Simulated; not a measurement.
# SrC2: doping and the phonons, part 2 of 3

Wanted: phonon shifts of SrC2 against carrier density.

DFT PBEsol, scalar-relativistic, plane waves, PAW.

So far: The structure; Run at the given cell; Ground state, charge -0.3 e/cell.

### Step 4. Phonons, charge -0.3 e/cell

Phonons follow from the second derivative of the energy, found here by linear response.

File input.yaml:

```yaml
crystal:
  lattice:
    - [-2.05715, 2.05715, 3.383]
    - [2.05715, -2.05715, 3.383]
    - [2.05715, 2.05715, -3.383]
  atoms:
    - { symbol: Sr, position: [0.0, 0.0, 0.0] }
    - { symbol: C, position: [0.4068024985, 0.4068024985, 0.0] }
    - { symbol: C, position: [0.5931975015, 0.5931975015, 0.0] }
total_charge: -0.3
kpoints:
  mp_grid: { grid: [12, 12, 12] }
hamiltonian:
  xc: pbesol
scf:
  occupations: { method: fermi_dirac, width: 0.05 }
  n_extra_bands: 9
output:
  eigenvalues: true
phonons:
  method: dfpt
```

On the command line:

```bash
$ dft run input.yaml --threads 4 --pin off --max-ram 8192MiB --backend cpu --events-out ev --progress --plain --runs-dir out
```

Numbers of over 12 decimals in the logs are rounded to 6 here.

The program printed:

```text
[...]
zone centre: on kpoints.mp_grid the ground state, and the responses unless they are solved on pairs of k-points, stand on 280 of the mesh's 1728 k-points, reduced under 4 symmetry operations, with k and −k counted as one. Each operation leaves every solved displacement unchanged or reverses it
[...]
Crystal: 3 atoms, lattice volume = 57.266 Å³
Basis set: ecut = 420 eV, 1143 PW (Γ), exchange–correlation on 60×60×60 points (8 copies of the dense FFT grid, shifted against one another)
Bands: 19, of which v1, the nominal top of the filled ones, is band 9 counted from 1 (8 counted from 0)
Symmetry: 16 space group operations
k-points: 280 of 1728 (irreducible under 4 space group operations, time reversal used)
[...]
SCF iter   1: F=—  HF=-3983.381062 eV  |F-HF|=—  |Δ(HF+E_count)|=         —  Δρ=1.86e-2  dr2=2.90e-1  ethr=1.77e-3  ⟨swp⟩=6.8  Hψ=36085  notcnv=0  defer=139
[...]
SCF iter  11: F=-3983.271243 eV  HF=-3983.271243 eV  |F-HF|=4.55e-13  |Δ(HF+E_count)|=  1.55e-11  Δρ=3.81e-8  dr2=5.74e-13  ethr=1.00e-12  ⟨swp⟩=12.4  Hψ=25052  notcnv=0
SCF 1 converged in 11 iterations: F = -3983.271243 eV  dr2 = 5.74e-13
[...]
DFPT response loops at Γ: preconditioner auto → Kerker (q_TF=auto, 2.256 Å⁻¹) (partly filled bands, converged f_vac=0.000); β = 1.00, the filter's whole step (`scf.mixing.beta` (0.50) is not read by the response loops under this deck's `scf.mixing.preconditioner`; to damp them name `kerker` or `kerker_dos`, under which they read `scf.mixing.beta`, and type it under 1.00, their step now; both keys bind the ground state too); Broyden in place of MSR1
SCF converged after 11 iterations
Free energy (F): -3983.271243 eV
[...]
Internal energy: -3983.267384 eV  (E = F + TS)
E sigma→0 (E₀):  -3983.269313 eV
Entropy (-TS):   -0.003859 eV (-1.286 meV/atom)
Fermi energy:    7.146606 eV
[...]
--- Band table (eV; the first three rows and the last of 280) ---
  k-point 0: bands = [... 5 lower, 2.2571, 2.3416, 3.6966, 3.6966, 7.9363, 7.9363, 9.0131, 9.7133, ... 6 higher]
  k-point 1: bands = [... 5 lower, 2.2009, 2.3088, 3.5654, 3.6518, 7.7405, 8.1990, 9.2619, 9.9706, ... 6 higher]
  k-point 2: bands = [... 5 lower, 2.0724, 2.1940, 3.4143, 3.5521, 7.2852, 8.9242, 9.9485, 10.4381, ... 6 higher]
  k-point 279: bands = [... 5 lower, 0.9039, 3.3123, 3.3123, 4.5373, 7.7042, 10.3161, 11.4526, 11.4526, ... 6 higher]
--- Phonons (Γ-DFPT): 4 representative perturbations + reference, on 280 of 1728 k-points (Σ response iterations 12) ---
  k mesh reduced under 4 symmetry operations, with k and −k counted as one. Each operation leaves every solved displacement unchanged or reverses it
  ASR residual: 7.414e-5 → 0.000e0 eV/Å²; symmetrization residual: 2.301e-7 eV/Å²
  ASR residual per site (eV/Å²): 7.41e-5 3.23e-5 3.23e-5
  Γ frequencies (cm⁻¹): 0.00 0.00 0.00 188.10 188.10 254.24 261.54 261.54 1850.56
  non-analytic LO–TO correction: not included (Born effective charges unavailable; polar crystals: no LO–TO splitting at Γ)
```

Wall time 26 s (4 threads of Intel Xeon Platinum 8259CL at 2.50GHz (Skylake/Cascade Lake), shared host); peak memory 0.99 GiB.

This step gave:

| Property | Result |
| --- | --- |
| point group | 4/mmm |

### Step 5. Self-consistent run, charge -0.12 e/cell

input.yaml: that of step 4 with these lines changed.

```diff
@@ -9,3 +9,3 @@
     - { symbol: C, position: [0.5931975015, 0.5931975015, 0.0] }
-total_charge: -0.3
+total_charge: -0.12
 kpoints:
@@ -18,4 +18,5 @@
 output:
+  forces: true
+  stress: true
   eigenvalues: true
-phonons:
-  method: dfpt
+  populations: true
```

The program printed:

```text
[...]
Crystal: 3 atoms, lattice volume = 57.266 Å³
Basis set: ecut = 420 eV, 1143 PW (Γ), exchange–correlation on 60×60×60 points (8 copies of the dense FFT grid, shifted against one another)
Bands: 19, of which v1, the nominal top of the filled ones, is band 9 counted from 1 (8 counted from 0)
Symmetry: 16 space group operations
[...]
k-points: 163 of 1728
[...]
k-point 2: bands = [... 5 lower, 2.0923, 2.2525, 3.4541, 3.5969, 7.3622, 8.9829, 10.0486, 10.5231, ... 6 higher]
  k-point 162: bands = [... 5 lower, 0.9396, 3.3571, 3.3571, 4.5609, 7.8227, 10.4183, 11.4861, 11.4861, ... 6 higher]
--- Löwdin populations: 3 sites ---
  site symbol       q [e]
     0     Sr      8.4010
     1      C      4.7314
     2      C      4.7314
  spilling = 0.014139 (of n_electrons = 18.120000)
[key lines of the parts left out:]
SCF converged after 7 iterations
Free energy (F): -3984.519725 eV
Fermi energy:    6.737150 eV
P = ⅓ Tr σ = -3.7094 GPa (-37.094 kbar)
```

Run time: 3.1 s. Hardware: 4 threads; peak memory 0.51 GiB.

### Step 6. Phonons, charge -0.12 e/cell

input.yaml: that of step 5 with these lines changed.

```diff
@@ -18,5 +18,4 @@
 output:
-  forces: true
-  stress: true
   eigenvalues: true
-  populations: true
+phonons:
+  method: dfpt
```

The program printed:

```text
[...]
Crystal: 3 atoms, lattice volume = 57.266 Å³
Basis set: ecut = 420 eV, 1143 PW (Γ), exchange–correlation on 60×60×60 points (8 copies of the dense FFT grid, shifted against one another)
Bands: 19, of which v1, the nominal top of the filled ones, is band 9 counted from 1 (8 counted from 0)
Symmetry: 16 space group operations
k-points: 280 of 1728 (irreducible under 4 space group operations, time reversal used)
[...]
k-point 2: bands = [... 5 lower, 2.0922, 2.2525, 3.4541, 3.5968, 7.3622, 8.9829, 10.0487, 10.5232, ... 6 higher]
  k-point 279: bands = [... 5 lower, 0.9396, 3.3571, 3.3571, 4.5609, 7.8228, 10.4184, 11.4861, 11.4861, ... 6 higher]
[...]
ASR residual: 9.122e-5 → 0.000e0 eV/Å²; symmetrization residual: 8.180e-7 eV/Å²
  ASR residual per site (eV/Å²): 9.12e-5 1.51e-5 1.51e-5
  Γ frequencies (cm⁻¹): 0.00 0.00 0.00 180.72 180.72 247.68 248.22 248.22 1855.03
[...]
[key lines of the parts left out:]
SCF converged after 10 iterations
Free energy (F): -3984.519725 eV
Fermi energy:    6.737130 eV
```

Elapsed: 26 s, on 4 threads; peak memory 0.98 GiB; 95 s of CPU time.

### Step 7. Ground state, charge -0.03 e/cell

input.yaml: that of step 6 with these lines changed.

```diff
@@ -9,3 +9,3 @@
     - { symbol: C, position: [0.5931975015, 0.5931975015, 0.0] }
-total_charge: -0.12
+total_charge: -0.03
 kpoints:
@@ -18,4 +18,5 @@
 output:
+  forces: true
+  stress: true
   eigenvalues: true
-phonons:
-  method: dfpt
+  populations: true
```

The program printed:

```text
[...]
Crystal: 3 atoms, lattice volume = 57.266 Å³
Basis set: ecut = 420 eV, 1143 PW (Γ), exchange–correlation on 60×60×60 points (8 copies of the dense FFT grid, shifted against one another)
Bands: 19, of which v1, the nominal top of the filled ones, is band 9 counted from 1 (8 counted from 0)
Symmetry: 16 space group operations
[...]
k-points: 163 of 1728
[...]
k-point 2: bands = [... 5 lower, 2.1057, 2.2862, 3.4778, 3.6232, 7.4048, 9.0156, 10.1009, 10.5686, ... 6 higher]
  k-point 162: bands = [... 5 lower, 0.9614, 3.3836, 3.3836, 4.5764, 7.8864, 10.4725, 11.5064, 11.5064, ... 6 higher]
--- Löwdin populations: 3 sites ---
  site symbol       q [e]
     0     Sr      8.3980
     1      C      4.7043
     2      C      4.7043
  spilling = 0.012394 (of n_electrons = 18.030000)
[key lines of the parts left out:]
SCF converged after 7 iterations
Free energy (F): -3985.112428 eV
Fermi energy:    6.397973 eV
P = ⅓ Tr σ = -2.1083 GPa (-21.083 kbar)
```

Elapsed: 2.7 s, on 4 threads; peak memory 0.5 GiB.

### Step 8. Phonons, charge -0.03 e/cell

input.yaml: that of step 7 with these lines changed.

```diff
@@ -18,5 +18,4 @@
 output:
-  forces: true
-  stress: true
   eigenvalues: true
-  populations: true
+phonons:
+  method: dfpt
```

The program printed:

```text
[...]
Crystal: 3 atoms, lattice volume = 57.266 Å³
Basis set: ecut = 420 eV, 1143 PW (Γ), exchange–correlation on 60×60×60 points (8 copies of the dense FFT grid, shifted against one another)
Bands: 19, of which v1, the nominal top of the filled ones, is band 9 counted from 1 (8 counted from 0)
Symmetry: 16 space group operations
k-points: 280 of 1728 (irreducible under 4 space group operations, time reversal used)
[...]
k-point 2: bands = [... 5 lower, 2.1058, 2.2862, 3.4779, 3.6233, 7.4048, 9.0156, 10.1009, 10.5686, ... 6 higher]
  k-point 279: bands = [... 5 lower, 0.9614, 3.3836, 3.3836, 4.5765, 7.8863, 10.4725, 11.5064, 11.5064, ... 6 higher]
[...]
ASR residual: 1.135e-4 → 0.000e0 eV/Å²; symmetrization residual: 9.053e-7 eV/Å²
  ASR residual per site (eV/Å²): 1.14e-4 1.91e-5 1.91e-5
  Γ frequencies (cm⁻¹): 0.00 0.00 0.00 175.20 175.20 234.92 234.92 241.72 1857.40
[...]
[key lines of the parts left out:]
SCF converged after 10 iterations
Free energy (F): -3985.112428 eV
Fermi energy:    6.397955 eV
```

Elapsed: 24 s, on 4 threads; peak memory 0.98 GiB.

### Step 9. Self-consistent run, charge 0 e/cell

input.yaml: that of step 8 with these lines changed.

```diff
@@ -9,3 +9,2 @@
     - { symbol: C, position: [0.5931975015, 0.5931975015, 0.0] }
-total_charge: -0.03
 kpoints:
@@ -18,4 +17,5 @@
 output:
+  forces: true
+  stress: true
   eigenvalues: true
-phonons:
-  method: dfpt
+  populations: true
```

The program printed:

```text
[...]
Crystal: 3 atoms, lattice volume = 57.266 Å³
Basis set: ecut = 420 eV, 1143 PW (Γ), exchange–correlation on 60×60×60 points (8 copies of the dense FFT grid, shifted against one another)
Bands: 18, of which v1, the nominal top of the filled ones, is band 9 counted from 1 (8 counted from 0)
Symmetry: 16 space group operations
[...]
k-points: 163 of 1728
[...]
k-point 2: bands = [... 5 lower, 2.1113, 2.2987, 3.4869, 3.6333, 7.4200, 9.0274, 10.1187, 10.5844, ... 5 higher]
  k-point 162: bands = [... 5 lower, 0.9697, 3.3937, 3.3937, 4.5827, 7.9084, 10.4912, 11.5143, 11.5143, ... 5 higher]
--- Löwdin populations: 3 sites ---
  site symbol       q [e]
     0     Sr      8.3970
     1      C      4.6951
     2      C      4.6951
  spilling = 0.011824 (of n_electrons = 18.000000)
[key lines of the parts left out:]
SCF converged after 6 iterations
Free energy (F): -3985.301194 eV
Fermi energy:    5.457585 eV
P = ⅓ Tr σ = -1.5464 GPa (-15.464 kbar)
```

Run time: 2.4 s. Hardware: 4 threads; peak memory 0.5 GiB.

At this level the gap is 1.55 eV on the k-mesh of the self-consistent run, which can miss the band edges.

### Step 10. Phonons, charge 0 e/cell

input.yaml: that of step 9 with these lines changed.

```diff
@@ -17,5 +17,4 @@
 output:
-  forces: true
-  stress: true
   eigenvalues: true
-  populations: true
+phonons:
+  method: dfpt
```

The program printed:

```text
[...]
Crystal: 3 atoms, lattice volume = 57.266 Å³
Basis set: ecut = 420 eV, 1143 PW (Γ), exchange–correlation on 60×60×60 points (8 copies of the dense FFT grid, shifted against one another)
Bands: 18, of which v1, the nominal top of the filled ones, is band 9 counted from 1 (8 counted from 0)
Symmetry: 16 space group operations
k-points: 280 of 1728 (irreducible under 4 space group operations, time reversal used)
[...]
k-point 2: bands = [... 5 lower, 2.1113, 2.2986, 3.4868, 3.6332, 7.4200, 9.0274, 10.1187, 10.5844, ... 5 higher]
  k-point 279: bands = [... 5 lower, 0.9697, 3.3936, 3.3936, 4.5826, 7.9084, 10.4911, 11.5142, 11.5142, ... 5 higher]
[...]
ASR residual: 1.567e-4 → 0.000e0 eV/Å²; symmetrization residual: 1.235e-6 eV/Å²
  ASR residual per site (eV/Å²): 1.57e-4 7.88e-5 7.88e-5
  Γ frequencies (cm⁻¹): 0.00 0.00 0.00 172.84 172.84 228.41 228.41 238.91 1858.20
[...]
[key lines of the parts left out:]
SCF converged after 9 iterations
Free energy (F): -3985.301194 eV
Fermi energy:    5.457538 eV
```

Elapsed: 22 s, on 4 threads; peak memory 0.98 GiB; 82 s of CPU time.

### Step 11. Self-consistent run, charge 0.03 e/cell

input.yaml: that of step 10 with these lines changed.

```diff
@@ -9,2 +9,3 @@
     - { symbol: C, position: [0.5931975015, 0.5931975015, 0.0] }
+total_charge: 0.03
 kpoints:
@@ -17,4 +18,5 @@
 output:
+  forces: true
+  stress: true
   eigenvalues: true
-phonons:
-  method: dfpt
+  populations: true
```

The program printed:

```text
[...]
Crystal: 3 atoms, lattice volume = 57.266 Å³
Basis set: ecut = 420 eV, 1143 PW (Γ), exchange–correlation on 60×60×60 points (8 copies of the dense FFT grid, shifted against one another)
Bands: 18, of which v1, the nominal top of the filled ones, is band 9 counted from 1 (8 counted from 0)
Symmetry: 16 space group operations
[...]
k-points: 163 of 1728
[...]
k-point 2: bands = [... 5 lower, 2.0885, 2.2877, 3.4708, 3.6211, 7.4242, 9.0254, 10.1400, 10.5969, ... 5 higher]
  k-point 162: bands = [... 5 lower, 0.9544, 3.3817, 3.3817, 4.5549, 7.9318, 10.5071, 11.5004, 11.5004, ... 5 higher]
--- Löwdin populations: 3 sites ---
  site symbol       q [e]
     0     Sr      8.3919
     1      C      4.6847
     2      C      4.6847
  spilling = 0.011613 (of n_electrons = 17.970000)
[key lines of the parts left out:]
SCF converged after 6 iterations
Free energy (F): -3985.441495 eV
Fermi energy:    4.608437 eV
P = ⅓ Tr σ = -1.1229 GPa (-11.229 kbar)
```

Wall time 2.5 s (4 threads); peak memory 0.5 GiB.

### Step 12. Phonons, charge 0.03 e/cell

input.yaml: that of step 11 with these lines changed.

```diff
@@ -18,5 +18,4 @@
 output:
-  forces: true
-  stress: true
   eigenvalues: true
-  populations: true
+phonons:
+  method: dfpt
```

The program printed:

```text
[...]
Crystal: 3 atoms, lattice volume = 57.266 Å³
Basis set: ecut = 420 eV, 1143 PW (Γ), exchange–correlation on 60×60×60 points (8 copies of the dense FFT grid, shifted against one another)
Bands: 18, of which v1, the nominal top of the filled ones, is band 9 counted from 1 (8 counted from 0)
Symmetry: 16 space group operations
k-points: 280 of 1728 (irreducible under 4 space group operations, time reversal used)
[...]
k-point 2: bands = [... 5 lower, 2.0885, 2.2877, 3.4708, 3.6212, 7.4242, 9.0254, 10.1399, 10.5969, ... 5 higher]
  k-point 279: bands = [... 5 lower, 0.9545, 3.3818, 3.3818, 4.5549, 7.9318, 10.5071, 11.5004, 11.5004, ... 5 higher]
[...]
ASR residual: 2.255e-5 → 0.000e0 eV/Å²; symmetrization residual: 1.087e-6 eV/Å²
  ASR residual per site (eV/Å²): 9.45e-6 2.25e-5 2.25e-5
  Γ frequencies (cm⁻¹): 0.00 0.00 0.00 172.90 172.90 215.94 215.94 240.15 1858.34
[...]
[key lines of the parts left out:]
SCF converged after 9 iterations
Free energy (F): -3985.441495 eV
Fermi energy:    4.608492 eV
```

The job ended after 24 s (4 threads; peak memory 0.96 GiB).

### Step 13. Self-consistent run, charge 0.12 e/cell

input.yaml: that of step 12 with these lines changed.

```diff
@@ -9,3 +9,3 @@
     - { symbol: C, position: [0.5931975015, 0.5931975015, 0.0] }
-total_charge: 0.03
+total_charge: 0.12
 kpoints:
@@ -18,4 +18,5 @@
 output:
+  forces: true
+  stress: true
   eigenvalues: true
-phonons:
-  method: dfpt
+  populations: true
```

The program printed:

```text
[...]
Crystal: 3 atoms, lattice volume = 57.266 Å³
Basis set: ecut = 420 eV, 1143 PW (Γ), exchange–correlation on 60×60×60 points (8 copies of the dense FFT grid, shifted against one another)
Bands: 18, of which v1, the nominal top of the filled ones, is band 9 counted from 1 (8 counted from 0)
Symmetry: 16 space group operations
[...]
k-points: 163 of 1728
[...]
k-point 2: bands = [... 5 lower, 2.0193, 2.2544, 3.4226, 3.5847, 7.4367, 9.0191, 10.2041, 10.6350, ... 5 higher]
  k-point 162: bands = [... 5 lower, 0.9080, 3.3460, 3.3460, 4.4713, 8.0022, 10.5555, 11.4577, 11.4577, ... 5 higher]
--- Löwdin populations: 3 sites ---
  site symbol       q [e]
     0     Sr      8.3777
     1      C      4.6528
     2      C      4.6528
  spilling = 0.011000 (of n_electrons = 17.880000)
[key lines of the parts left out:]
SCF converged after 8 iterations
Free energy (F): -3985.847658 eV
Fermi energy:    4.433770 eV
P = ⅓ Tr σ = 0.1407 GPa (1.407 kbar)
```

Run time: 2.8 s. Hardware: 4 threads; peak memory 0.5 GiB.

### Step 14. Phonons, charge 0.12 e/cell

input.yaml: that of step 13 with these lines changed.

```diff
@@ -18,5 +18,4 @@
 output:
-  forces: true
-  stress: true
   eigenvalues: true
-  populations: true
+phonons:
+  method: dfpt
```

The program printed:

```text
[...]
Crystal: 3 atoms, lattice volume = 57.266 Å³
Basis set: ecut = 420 eV, 1143 PW (Γ), exchange–correlation on 60×60×60 points (8 copies of the dense FFT grid, shifted against one another)
Bands: 18, of which v1, the nominal top of the filled ones, is band 9 counted from 1 (8 counted from 0)
Symmetry: 16 space group operations
k-points: 280 of 1728 (irreducible under 4 space group operations, time reversal used)
[...]
k-point 2: bands = [... 5 lower, 2.0194, 2.2545, 3.4228, 3.5848, 7.4367, 9.0191, 10.2041, 10.6350, ... 5 higher]
  k-point 279: bands = [... 5 lower, 0.9081, 3.3461, 3.3461, 4.4714, 8.0022, 10.5555, 11.4578, 11.4578, ... 5 higher]
[...]
ASR residual: 3.048e-4 → 0.000e0 eV/Å²; symmetrization residual: 8.805e-7 eV/Å²
  ASR residual per site (eV/Å²): 3.05e-4 1.11e-5 1.11e-5
  Γ frequencies (cm⁻¹): 0.00 0.00 0.00 171.16 171.16 173.79 173.79 243.15 1858.60
[...]
[key lines of the parts left out:]
SCF converged after 10 iterations
Free energy (F): -3985.847658 eV
Fermi energy:    4.433890 eV
```

It took 23 s on 4 threads; peak memory 0.98 GiB; 84 s of CPU time.

### Step 15. Ground state, charge 0.3 e/cell

input.yaml: that of step 14 with these lines changed.

```diff
@@ -9,3 +9,3 @@
     - { symbol: C, position: [0.5931975015, 0.5931975015, 0.0] }
-total_charge: 0.12
+total_charge: 0.3
 kpoints:
@@ -18,4 +18,5 @@
 output:
+  forces: true
+  stress: true
   eigenvalues: true
-phonons:
-  method: dfpt
+  populations: true
```

The program printed:

```text
[...]
Crystal: 3 atoms, lattice volume = 57.266 Å³
Basis set: ecut = 420 eV, 1143 PW (Γ), exchange–correlation on 60×60×60 points (8 copies of the dense FFT grid, shifted against one another)
Bands: 18, of which v1, the nominal top of the filled ones, is band 9 counted from 1 (8 counted from 0)
Symmetry: 16 space group operations
[...]
k-points: 163 of 1728
[...]
k-point 2: bands = [... 5 lower, 1.8773, 2.1847, 3.3253, 3.5099, 7.4605, 9.0043, 10.3346, 10.7128, ... 5 higher]
  k-point 162: bands = [... 5 lower, 0.8118, 3.2730, 3.2730, 4.3012, 8.1450, 10.6543, 11.3670, 11.3670, ... 5 higher]
--- Löwdin populations: 3 sites ---
  site symbol       q [e]
     0     Sr      8.3516
     1      C      4.5870
     2      C      4.5870
  spilling = 0.009851 (of n_electrons = 17.700000)
[key lines of the parts left out:]
SCF converged after 8 iterations
Free energy (F): -3986.622958 eV
Fermi energy:    4.188756 eV
P = ⅓ Tr σ = 2.6492 GPa (26.492 kbar)
```

The job ended after 2.9 s (4 threads; peak memory 0.47 GiB; 10 s of CPU time).

(Part 2 of 3 ends here.)

[Launcher and loader lines and one remark on files are left out of these logs.]

[Logs are printed without paths, hosts, clocks, repeated set-up lines and the standing remarks that a program may print on its own settings, such as how far it seeks lower states.]

[Hosts, paths, dates, database ids (printed as entryN), source tags and the programs' standing remarks are cut or masked in the printed files.]
